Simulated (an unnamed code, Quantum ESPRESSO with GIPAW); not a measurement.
# NaOH: recovering the 23Na shift from two magnetic fields

The line of one Na site of NaOH (atom 1; NaO6; site symmetry 3m) is simulated from calculated parameters (GIPAW shift with PBEsol, against aqueous Na+; field gradient by the unnamed code). Under fast MAS the central transition of 23Na (spin 3/2, |γ|/2π = 11.2688 MHz/T) has its centre of gravity at 12.80 ppm at 11.7 T and at 16.28 ppm at 18.8 T. The cell is the R3m form of a database entry, atoms relaxed, static and at 0 K.

**Task.** Recover the isotropic shift and the quadrupolar product P_Q. What does that say of C_Q?

1. The centre of gravity is δ_cg = δ_iso − (3/40) F (P_Q/ν0)² × 10⁶, with F = [I(I+1) − 3/4]/[I²(2I−1)²] = 0.3333: a straight line in 1/ν0².

2. ν0 = 131.85 and 211.85 MHz, so 1/ν0² = 5.7527e-05 and 2.2281e-05 MHz⁻².

3. The slope is (12.80 − 16.28) / (5.7527e-05 − 2.2281e-05) = -9.8734e+04 ppm MHz², and the intercept δ_iso = 16.28 − slope × 2.2281e-05 = 18.5 ppm.

4. P_Q = √(−slope / [(3/40) F × 10⁶]) = 1.99 MHz.

5. P_Q = |C_Q|√(1 + η²/3), so |C_Q| lies between 1.72 (η = 1) and 1.99 MHz (η = 0); the axis through the site fixes η = 0. The calculation has |C_Q| = 1.99 MHz, η_Q = 0.00 and δ_iso = 18.5 ppm. Reading the 11.7 T position as the shift would be off by -5.7 ppm.

Measured cost of this study's runs, whether or not they are used above (PBEsol, NaHO, 3 atoms, k-mesh 7×7×7), on shared hosts:

| program | run | cutoff | hardware | wall time |
| --- | --- | --- | --- | --- |
| unnamed code | SCF and fields at the nuclei | 420 eV | 4 threads of Arm Neoverse V1 | 1.2 s |

Each time is that of one step. Some steps read the files of earlier runs, which need not all be listed here.

[Hosts, paths, dates, database ids (printed as entryN), source tags and the programs' standing remarks are cut or masked in the printed files.]

[This study's Quantum ESPRESSO runs used a patched development version (8.0dev).]
